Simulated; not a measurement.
# SiC (F-43m): F_C, q = +1

One charge state (+1) of a substitutional impurity in SiC (F-43m), run in a cell of 54 host atoms with 1 C taken out and 1 F put in.

Calculated with an electronic-structure code; plane-wave PAW DFT, r2SCAN; relaxation and single points of a defect supercell at fixed charge in a uniform background.

**1. Starting point**

The cell holds 54 atoms: 27 Si, 26 C and 1 F. Its edges and angles: a = 9.242 Å, b = 9.242 Å, c = 9.242 Å, α = 60.0°, β = 60.0°, γ = 60.0°. It derives from SiC (space group F-43m). Nearest the centre at fractional (0.417, 0.417, 0.417): F28 at 0.00 Å, Si29 at 1.89 Å, Si33 at 1.89 Å, Si45 at 1.89 Å, Si27 at 1.89 Å, C46 at 3.08 Å, C34 at 3.08 Å, C16 at 3.08 Å. The cell carries charge +1.

Structure file:

```xyz
54
Lattice="0.0000 6.5349 6.5349 6.5349 0.0000 6.5349 6.5349 6.5349 0.0000" Properties=species:S:1:pos:R:3 pbc="T T T"
Si    0.0000    0.0000    0.0000
C     1.0891    1.0891    1.0891
Si    2.1783    2.1783    0.0000
C     3.2674    3.2674    1.0891
Si    4.3566    4.3566    0.0000
C     5.4457    5.4457    1.0891
Si    2.1783    0.0000    2.1783
C     3.2674    1.0891    3.2674
Si    4.3566    2.1783    2.1783
C     5.4457    3.2674    3.2674
Si    6.5349    4.3566    2.1783
C     7.6240    5.4457    3.2674
Si    4.3566    0.0000    4.3566
C     5.4457    1.0891    5.4457
Si    6.5349    2.1783    4.3566
C     7.6240    3.2674    5.4457
Si    8.7132    4.3566    4.3566
C     9.8023    5.4457    5.4457
Si    0.0000    2.1783    2.1783
C     1.0891    3.2674    3.2674
Si    2.1783    4.3566    2.1783
C     3.2674    5.4457    3.2674
Si    4.3566    6.5349    2.1783
C     5.4457    7.6240    3.2674
Si    2.1783    2.1783    4.3566
C     3.2674    3.2674    5.4457
Si    4.3566    4.3566    4.3566
F     5.4457    5.4457    5.4457
Si    6.5349    6.5349    4.3566
C     7.6240    7.6240    5.4457
Si    4.3566    2.1783    6.5349
C     5.4457    3.2674    7.6240
Si    6.5349    4.3566    6.5349
C     7.6240    5.4457    7.6240
Si    8.7132    6.5349    6.5349
C     9.8023    7.6240    7.6240
Si    0.0000    4.3566    4.3566
C     1.0891    5.4457    5.4457
Si    2.1783    6.5349    4.3566
C     3.2674    7.6240    5.4457
Si    4.3566    8.7132    4.3566
C     5.4457    9.8023    5.4457
Si    2.1783    4.3566    6.5349
C     3.2674    5.4457    7.6240
Si    4.3566    6.5349    6.5349
C     5.4457    7.6240    7.6240
Si    6.5349    8.7132    6.5349
C     7.6240    9.8023    7.6240
Si    4.3566    4.3566    8.7132
C     5.4457    5.4457    9.8023
Si    6.5349    6.5349    8.7132
C     7.6240    7.6240    9.8023
Si    8.7132    8.7132    8.7132
C     9.8023    9.8023    9.8023
```

Screening for the image-charge correction: ε∞ = 7.06, ε0 = 10.43, computed on the host (DFPT, PBEsol, on the r2SCAN cell), and a cell off the functional's own equilibrium shifts the ionic part.

The cell's shortest repeat is 9.2 Å.

**2. Geometry, r2SCAN**

Random displacements of about 0.05 Å break the site symmetry at the start, so that the relaxation can reach a distorted minimum if there is one. Forces are taken on a 2×2×2 shifted mesh. The cell holds 1 electron fewer than the neutral one, with a uniform background that keeps it neutral on the whole.

qp1.relax/input.yaml

```yaml
crystal:
  lattice:
    - [0.0, 2.17829624, 2.17829624]
    - [2.17829624, 0.0, 2.17829624]
    - [2.17829624, 2.17829624, 0.0]
  atoms:
    - { symbol: Si, position: [0.0, 0.0, 0.0] }
    - { symbol: C, position: [0.25, 0.25, 0.25] }
  supercell: [3, 3, 3]
  defects: [{ substitution: { at: 27, symbol: F } }]
total_charge: 1
basis:
  ecutwfc: 500
  xc_grid: 2
hamiltonian:
  xc: r2scan
  pseudopotentials: { kind: paw, paw: { folder: soft_1 } }
kpoints:
  mp_grid: { grid: [2, 2, 2], shift: [0.5, 0.5, 0.5] }
scf:
  occupations: { method: fixed }
  max_iter: 60
output:
  forces: true
  charged_corrections: { epsilon: 7.06, static_epsilon: 10.43 }
relax:
  f_tol: 0.02
  max_steps: 80
  random_displacement: { amplitude: 0.05, seed: 5863 }
checkpoint:
  write: "../qp1.relax.run"
  compress: false
  write_wavefunctions: true
  write_every: 100000
```

Run with:

```sh
$ dft run input.yaml --threads 4 --pin off --max-ram 7536MiB --backend cpu --events-out ev --progress --plain --runs-dir out
```

Numbers of over 12 decimals in the logs are rounded to 6 here.

The log of the run:

```text
[... repeated set-up lines and file paths are left out, and long positions are rounded to six places ...]
Engine: dft, x86_64-unknown-linux-gnu
Pseudopotentials: kind: paw
Pseudopotential: Si, paw, valence charge 4, recommended cutoff 500 eV (meta_gga), soft_1/Si.paw
Pseudopotential: C, paw, valence charge 4, recommended cutoff 500 eV (meta_gga), soft_1/C.paw
Pseudopotential: F, paw, valence charge 7, recommended cutoff 500 eV (meta_gga), soft_1/F.paw
Functional definition: r2SCAN
  parameter k0 = 0.174
  parameter k1 = 0.065
  parameter a1 = 4.9479
  exchange = r2scan_x(k0 = k0, k1 = k1, a1 = a1)
  correlation = r2scan_c
Crystal: 54 atoms, lattice volume = 558.142 Å³
Basis set: ecut = 500 eV, 14163 PW (Γ), exchange–correlation on 144×144×144 points (8 copies of the dense FFT grid, shifted against one another)
Bands: 163, of which v1, the nominal top of the filled ones, is band 109 counted from 1 (108 counted from 0)
Symmetry: 1 space group operations
k-points: 4 of 8 (time reversal used)
Non-local potential: Si, projectors of the file, l = 0: 2, l = 1: 2, l = 2: 1
Non-local potential: C, projectors of the file, l = 0: 2, l = 1: 2, l = 2: 1
Non-local potential: F, projectors of the file, l = 0: 2, l = 1: 2, l = 2: 1
PAW form: soft (Blöchl's): semilocal exchange-correlation on the pseudo side does not see the compensation charge
PAW frozen core: Si, regenerated for the run's functional (the file was generated under x = pbe(κ = 0.804, μ = 0.219515), c = pbe(β = 0.066725))
PAW frozen core: C, regenerated for the run's functional (the file was generated under x = pbe(κ = 0.804, μ = 0.219515), c = pbe(β = 0.066725))
PAW frozen core: F, regenerated for the run's functional (the file was generated under x = pbe(κ = 0.804, μ = 0.219515), c = pbe(β = 0.066725))
PAW one-centre angular grid: Si, 302 points (default); XC on 160 Gauss nodes
PAW one-centre angular grid: C, 302 points (default); XC on 219 of its mesh's 2255 points in the sphere
PAW one-centre angular grid: F, 302 points (default); XC on 160 Gauss nodes
Initial density: superposition of atomic densities (chi_scale 0.1, normalization cell, long waves kept (reshape's long-wave potential 0.68 eV rms))
Initial wavefunctions: pseudopotential atomic-orbital guess
Functional: x = r2scan, c = r2scan; τ floored in thin density (d = 2e-4 eV/Å³)
SCF iter   1: F=—  HF=-24689.427293 eV  |F-HF|=—  |Δ(HF+E_count)|=         —  Δρ=1.78e-1  dr2=2.77e2  dr2_τ=1.64e1  ethr=3.10e-3  ⟨swp⟩=5.0  Hψ=2288  notcnv=0  defer=204
preconditioner: auto → Resta (q_TF=auto, 2.333 Å⁻¹)  ε∞=3.9  [insulator: Δε(μ)=0.114 eV  Ē_g=13.641 eV  n_scr=112 (ndim 8)  ℏωp=23.2 eV  f_vac=0.000  ε∞_Penn≈3.9]
SCF iter   2: F=—  HF=-24629.282314 eV  |F-HF|=—  |Δ(HF+E_count)|=    6.01e1  Δρ=8.22e-2  dr2=2.58e1  dr2_τ=3.88e0  ethr=3.10e-3  ⟨swp⟩=5.8  Hψ=2295  notcnv=0  defer=203
SCF iter   3: F=—  HF=-24625.267106 eV  |F-HF|=—  |Δ(HF+E_count)|=    4.02e0  Δρ=2.87e-2  dr2=4.28e0  dr2_τ=2.54e-1  ethr=3.10e-3  ⟨swp⟩=4.5  Hψ=1704  notcnv=0  defer=205
SCF iter   4: F=—  HF=-24625.531261 eV  |F-HF|=—  |Δ(HF+E_count)|=   2.64e-1  Δρ=1.04e-2  dr2=4.52e-1  dr2_τ=2.00e-2  ethr=1.96e-3  ⟨swp⟩=5.0  Hψ=1085  notcnv=0  defer=208
SCF iter   5: F=—  HF=-24625.605163 eV  |F-HF|=—  |Δ(HF+E_count)|=   7.39e-2  Δρ=1.60e-3  dr2=1.07e-2  dr2_τ=8.91e-4  ethr=2.07e-4  ⟨swp⟩=4.5  Hψ=914  notcnv=0  defer=208
SCF iter   6: F=—  HF=-24625.606776 eV  |F-HF|=—  |Δ(HF+E_count)|=   1.61e-3  Δρ=3.37e-4  dr2=6.57e-4  dr2_τ=4.85e-5  ethr=4.90e-6  ⟨swp⟩=3.0  Hψ=914  notcnv=0  defer=208
SCF iter   7: F=—  HF=-24625.606708 eV  |F-HF|=—  |Δ(HF+E_count)|=   6.89e-5  Δρ=9.99e-5  dr2=5.25e-5  dr2_τ=5.94e-6  ethr=3.01e-7  ⟨swp⟩=3.0  Hψ=963  notcnv=0  defer=208
SCF iter   8: F=-24625.606704 eV  HF=-24625.606705 eV  |F-HF|=1.14e-6  |Δ(HF+E_count)|=   2.09e-6  Δρ=2.24e-5  dr2=3.04e-6  dr2_τ=3.13e-7  ethr=4.59e-9  ⟨swp⟩=6.0  Hψ=2302  notcnv=0
SCF 1 converged in 8 iterations: F = -24625.606704 eV  dr2 = 3.04e-6
  greatest PAW one-centre occupation: 0.960 electrons in one spin orbital (limit 2), on the F atom at site 27 (counted from 0), in its partial waves of l = 0
relax step   1: F+E_penalty+E_count = -24625.60670432 eV  Δ(F+E_penalty+E_count) = +0.000e0 eV  max|allowed force component| = 4.957e0 eV/Å  Δτ_max = 0.0000 Å  (8 SCF iters, dr2 threshold 1.00e-5 eV, accepted)
[... the SCF cycles and remarks between the steps are left out from here to the last step ...]
relax step   2: F+E_penalty+E_count = -24629.25666505 eV  Δ(F+E_penalty+E_count) = -3.650e0 eV  max|allowed force component| = 2.281e0 eV/Å  Δτ_max = 0.1415 Å  (6 SCF iters, dr2 threshold 1.00e-4 eV, accepted)
relax step   3: F+E_penalty+E_count = -24630.47244548 eV  Δ(F+E_penalty+E_count) = -1.216e0 eV  max|allowed force component| = 9.395e-1 eV/Å  Δτ_max = 0.2000 Å  (6 SCF iters, dr2 threshold 1.00e-4 eV, accepted)
relax step   4: F+E_penalty+E_count = -24630.64769098 eV  Δ(F+E_penalty+E_count) = -1.752e-1 eV  max|allowed force component| = 2.335e-1 eV/Å  Δτ_max = 0.1349 Å  (6 SCF iters, dr2 threshold 1.00e-4 eV, accepted)
relax step   5: F+E_penalty+E_count = -24630.66197500 eV  Δ(F+E_penalty+E_count) = -1.428e-2 eV  max|allowed force component| = 1.206e-1 eV/Å  Δτ_max = 0.0590 Å  (6 SCF iters, dr2 threshold 3.41e-6 eV, accepted)
relax step   6: F+E_penalty+E_count = -24630.66830792 eV  Δ(F+E_penalty+E_count) = -6.333e-3 eV  max|allowed force component| = 5.305e-2 eV/Å  Δτ_max = 0.0880 Å  (6 SCF iters, dr2 threshold 9.09e-7 eV, accepted)
relax step   7: F+E_penalty+E_count = -24630.66945944 eV  Δ(F+E_penalty+E_count) = -1.152e-3 eV  max|allowed force component| = 4.162e-2 eV/Å  Δτ_max = 0.0296 Å  (6 SCF iters, dr2 threshold 5.45e-7 eV, accepted)
relax step   8: F+E_penalty+E_count = -24630.67035192 eV  Δ(F+E_penalty+E_count) = -8.925e-4 eV  max|allowed force component| = 3.006e-2 eV/Å  Δτ_max = 0.0244 Å  (6 SCF iters, accepted)
relax step   9: F+E_penalty+E_count = -24630.67166927 eV  Δ(F+E_penalty+E_count) = -1.317e-3 eV  max|allowed force component| = 2.893e-2 eV/Å  Δτ_max = 0.0267 Å  (6 SCF iters, dr2 threshold 4.72e-7 eV, accepted)
relax step  10: F+E_penalty+E_count = -24630.69721470 eV  Δ(F+E_penalty+E_count) = -2.555e-2 eV  max|allowed force component| = 2.041e-1 eV/Å  Δτ_max = 0.1969 Å  (7 SCF iters, dr2 threshold 4.37e-7 eV, accepted)
relax step  11: F+E_penalty+E_count = -24630.71944064 eV  Δ(F+E_penalty+E_count) = -2.223e-2 eV  max|allowed force component| = 3.635e-1 eV/Å  Δτ_max = 0.1520 Å  (6 SCF iters, dr2 threshold 3.86e-5 eV, accepted)
relax step  12: F+E_penalty+E_count = -24630.71412275 eV  Δ(F+E_penalty+E_count) = +5.318e-3 eV  max|allowed force component| = 3.252e-1 eV/Å  Δτ_max = 0.0501 Å  (5 SCF iters, dr2 threshold 1.00e-4 eV, rejected (line search))
relax step  13: F+E_penalty+E_count = -24630.73578432 eV  Δ(F+E_penalty+E_count) = -1.634e-2 eV  max|allowed force component| = 9.933e-2 eV/Å  Δτ_max = 0.0244 Å  (7 SCF iters, accepted)
relax step  14: F+E_penalty+E_count = -24630.73794621 eV  Δ(F+E_penalty+E_count) = -2.162e-3 eV  max|allowed force component| = 1.739e-2 eV/Å  Δτ_max = 0.0253 Å  (6 SCF iters, dr2 threshold 7.37e-7 eV, accepted)
iter 1 solved again at ethr=2.03e-11 eV; its pass at ethr=3.10e-3 eV (dr2=4.42e-8 eV) is discarded
SCF iter   1: F=—  HF=-24630.737946 eV  |F-HF|=—  |Δ(HF+E_count)|=         —  Δρ=3.75e-6  dr2=4.41e-8  dr2_τ=6.54e-9  ethr=2.03e-11  ⟨swp⟩=1.0  Hψ=1536  notcnv=0  defer=194
SCF iter   2: F=-24630.737946 eV  HF=-24630.737946 eV  |F-HF|=7.97e-9  |Δ(HF+E_count)|=   1.00e-8  Δρ=1.91e-6  dr2=1.19e-8  dr2_τ=9.64e-10  ethr=2.02e-11  ⟨swp⟩=4.0  Hψ=1868  notcnv=0
SCF 15 converged in 2 iterations: F = -24630.737946 eV  dr2 = 1.19e-8
relax step  15: F+E_penalty+E_count = -24630.73794622 eV  Δ(F+E_penalty+E_count) = -1.046e-8 eV  max|allowed force component| = 1.741e-2 eV/Å  Δτ_max = 0.0000 Å  (2 SCF iters, accepted)
NSCF: frozen V_eff on 4 k-points
the band table was solved once a step of the walk had ended and its energy, with any forces and stress, was formed, with the checks that follow a solve (3815 applications of the Hamiltonian). They found nothing against the state; [...]
iter 1 solved again at ethr=5.47e-12 eV; its pass at ethr=3.10e-3 eV (dr2=1.19e-8 eV) is discarded
SCF iter   1: F=—  HF=-24630.737946 eV  |F-HF|=—  |Δ(HF+E_count)|=         —  Δρ=1.91e-6  dr2=1.19e-8  dr2_τ=9.63e-10  ethr=5.47e-12  ⟨swp⟩=1.0  Hψ=1820  notcnv=0
SCF iter   2: F=-24630.737946 eV  HF=-24630.737946 eV  |F-HF|=3.34e-9  |Δ(HF+E_count)|=   5.56e-9  Δρ=1.16e-6  dr2=4.85e-9  dr2_τ=2.66e-10  ethr=5.47e-12  ⟨swp⟩=3.0  Hψ=1429  notcnv=0
SCF 16 converged in 2 iterations: F = -24630.737946 eV  dr2 = 4.85e-9
NSCF: frozen V_eff on 4 k-points
the band table was solved once a step of the walk had ended and its energy, with any forces and stress, was formed, with the checks that follow a solve (2424 applications of the Hamiltonian). They found nothing against the state; [...]
SCF converged after 2 iterations
Free energy (F): -24630.737946 eV
Harris-Foulkes:  -24630.737946 eV  (|F-HF|=3.34e-9)
Internal energy: -24630.737946 eV  (E = F + TS)
E sigma→0 (E₀):  -24630.737946 eV
Fermi energy:    10.226516 eV
--- Per-component energies (eV) ---
  E_band       = 637.623339
  E_kinetic    = 3711.586055
  E_local      = -3194.822642  (includes V_loc(G=0)·N_el)
  E_nonlocal   = 1249.863518
  E_hartree    = 1127.548452
  E_xc         = -2757.990373
  E_vxc        = -3213.910241  (∫ρ·V_xc dr)
  E_paw        = -16843.779300  (= ΣΔE_a)
  E_vpaw       = -322.062120  (= ΣTr[D̂ρ^β])
  E_aug_tail   = 0.000685  (compensation charges beyond the density's cutoff)
  E_vtau       = 151.871148  (kinetic-family band-sum trace: ∫τ·v_τ [+ j·A + Jᵃ·Aᵃ] dr)
  E_ewald      = -7920.405135
  E_core_change = -2.739206  (= ΣΔE_core)
  E_smearing   = -0.000000  (= −TS)
  E_closure    = -0.000000  (closes the sum)
  E_deformation_potential = 18.020565  (in the stress; not in F)
  Σ components = -24630.737946   (vs F -24630.737946, Δ=0.00e0)
--- Forces (eV/Å), atoms counted from 1 ---
  atom   1  Si     0.00230769     0.00298713     0.00078782
  atom   2  C      0.00246825     0.00340895    -0.00639757
  [... 9 atoms left out ...]
  atom  12  C     -0.00136048    -0.00125160     0.00364111
  [... 3 atoms left out ...]
  atom  16  C      0.00555785     0.00124534    -0.00267589
  [... 10 atoms left out ...]
  atom  27  Si    -0.00389328    -0.00455577     0.00143565
  atom  28  F      0.01034953     0.00999586    -0.00314217
  atom  29  Si    -0.00435032    -0.00539804    -0.01221211
  atom  30  C     -0.01541894    -0.01485236     0.00500441
  [... 2 atoms left out ...]
  atom  33  Si    -0.01579048    -0.00775762     0.00994005
  atom  34  C      0.00561787    -0.00176299    -0.00458116
  [... 10 atoms left out ...]
  atom  45  Si    -0.00983011    -0.01744717     0.01047372
  atom  46  C      0.00078588     0.00746388    -0.00442883
  [... 8 atoms left out ...]
  max |Σ_I F_I| component: 6.21e-3 eV/Å
--- Charged-cell corrections in eV (Makov–Payne, q = +1.000 e, ε = 10.430) ---
  F (periodic)     = -24630.737946  (uncorrected; the corrections below are reported, never added to it)
  E_corr1          = +0.242156  (monopole, q²α_M/2εL)
  F Makov-Payne    = -24630.495790  (F + E_corr1; no measured alignment; for a localised charge, not one spread in a band: unchecked)
  no potential alignment in this run, which stands beside a crystal: run the host's input off dft write-host-input, and read the two finished runs by dft place-levels (neither reads a slab, a wire or a sheet, whose cell leaves a vacuum)
--- Band table (eV) ---
  k-point 0: bands = ["-18.9192", "-6.6275", "-5.6027", "-4.9950", [... 155 left out ...] "17.9491", "18.0680", "18.1789", "18.2496"]
  k-point 1: bands = ["-18.9192", "-6.2925", "-5.9385", "-5.5033", [... 155 left out ...] "17.9515", "17.9982", "18.0736", "18.1557"]
  [... further k-points left out ...]
--- Relaxed structure (15 steps of the walk, 14 accepted, 0 SCFs on fresh bases) ---
  F+E_penalty+E_count = -24630.73794622 eV   max|allowed force component| = 1.741e-2 eV/Å
  atoms:
    - { symbol: Si, position: [0.000959, 0.000411, 2.4468109265274275e-5] }
    - { symbol: C, position: [0.084023, 0.083489, 0.083908] }
    [... 9 atoms left out ...]
    - { symbol: C, position: [0.079513, 0.417002, 0.754094] }
    [... 3 atoms left out ...]
    - { symbol: C, position: [0.094377, 0.744712, 0.414239] }
    [... 10 atoms left out ...]
    - { symbol: Si, position: [0.319297, 0.318736, 0.329302] }
    - { symbol: F, position: [0.356679, 0.356113, 0.477496] }
    - { symbol: Si, position: [0.319300, 0.318740, 0.700223] }
    - { symbol: C, position: [0.417205, 0.416650, 0.746936] }
    [... 2 atoms left out ...]
    - { symbol: Si, position: [0.349869, 0.675518, 0.321079] }
    - { symbol: C, position: [0.422412, 0.752438, 0.416451] }
    [... 10 atoms left out ...]
    - { symbol: Si, position: [0.676049, 0.349335, 0.321094] }
    - { symbol: C, position: [0.752980, 0.421873, 0.416444] }
    [... 8 atoms left out ...]
```

Wall time 7.1 min (4 threads of Intel Xeon Platinum 8259CL at 2.50GHz (Skylake/Cascade Lake), shared host); peak memory 2.8 GiB.

Step by step:

| step | energy less that of the first step (eV) | largest force component (eV/Å) |
| --- | --- | --- |
| 1 | 0.0000 | 4.9566 |
| 2 | -3.6500 | 2.2807 |
| 3 | -4.8657 | 0.9395 |
| 4 | -5.0410 | 0.2335 |
| 5 | -5.0553 | 0.1206 |
| 6 | -5.0616 | 0.0530 |
| 7 | -5.0628 | 0.0416 |
| 8 | -5.0636 | 0.0301 |
| 9 | -5.0650 | 0.0289 |
| 10 | -5.0905 | 0.2041 |
| 11 | -5.1127 | 0.3635 |
| 12 | -5.1074 | 0.3252 |
| 13 | -5.1291 | 0.0993 |
| 14 | -5.1312 | 0.0174 |
| 15 | -5.1312 | 0.0174 |

Relaxation step 12 was tried and not accepted.

The atoms that moved most (Å, from the sites as typed, ahead of the random displacement, the mean shift of all atoms taken out):

| atom | dx | dy | dz | length |
| --- | --- | --- | --- | --- |
| F28 | 0.001 | 0.001 | -0.788 | 0.788 |
| Si29 | 0.123 | 0.123 | -0.187 | 0.255 |
| Si27 | -0.123 | -0.123 | -0.187 | 0.255 |
| Si45 | 0.024 | -0.023 | 0.166 | 0.169 |
| Si33 | -0.023 | 0.023 | 0.166 | 0.169 |
| C40 | 0.052 | -0.052 | 0.037 | 0.082 |
| C16 | -0.052 | 0.052 | 0.038 | 0.082 |
| Si49 | -0.017 | -0.017 | 0.061 | 0.066 |

The largest force component ends at 0.0174 eV/Å, within the tolerance of 0.02 eV/Å. The energy fell by 5.13 eV, counted from the randomly displaced start.

Neighbours of F28 at the end:

```csv
atom,distance (Å)
Si29,1.781
Si27,1.783
Si45,2.539
Si33,2.539
C24,2.619
C12,2.619
C10,2.621
C22,2.621
```

[end of part 1 of 2]

[Logs are printed without paths, hosts, clocks, repeated set-up lines and the standing remarks that a program may print on its own settings, such as how far it seeks lower states.]

[Hosts, paths, dates, database ids (printed as entryN), source tags and the programs' standing remarks are cut or masked in the printed files.]

[A defect's name tells the site on which it was built; relaxed atoms can leave that site.]

[For some hosts the program warned that the k-mesh of the response run may be too coarse for force constants and the static dielectric constant; such warnings are not shown here.]
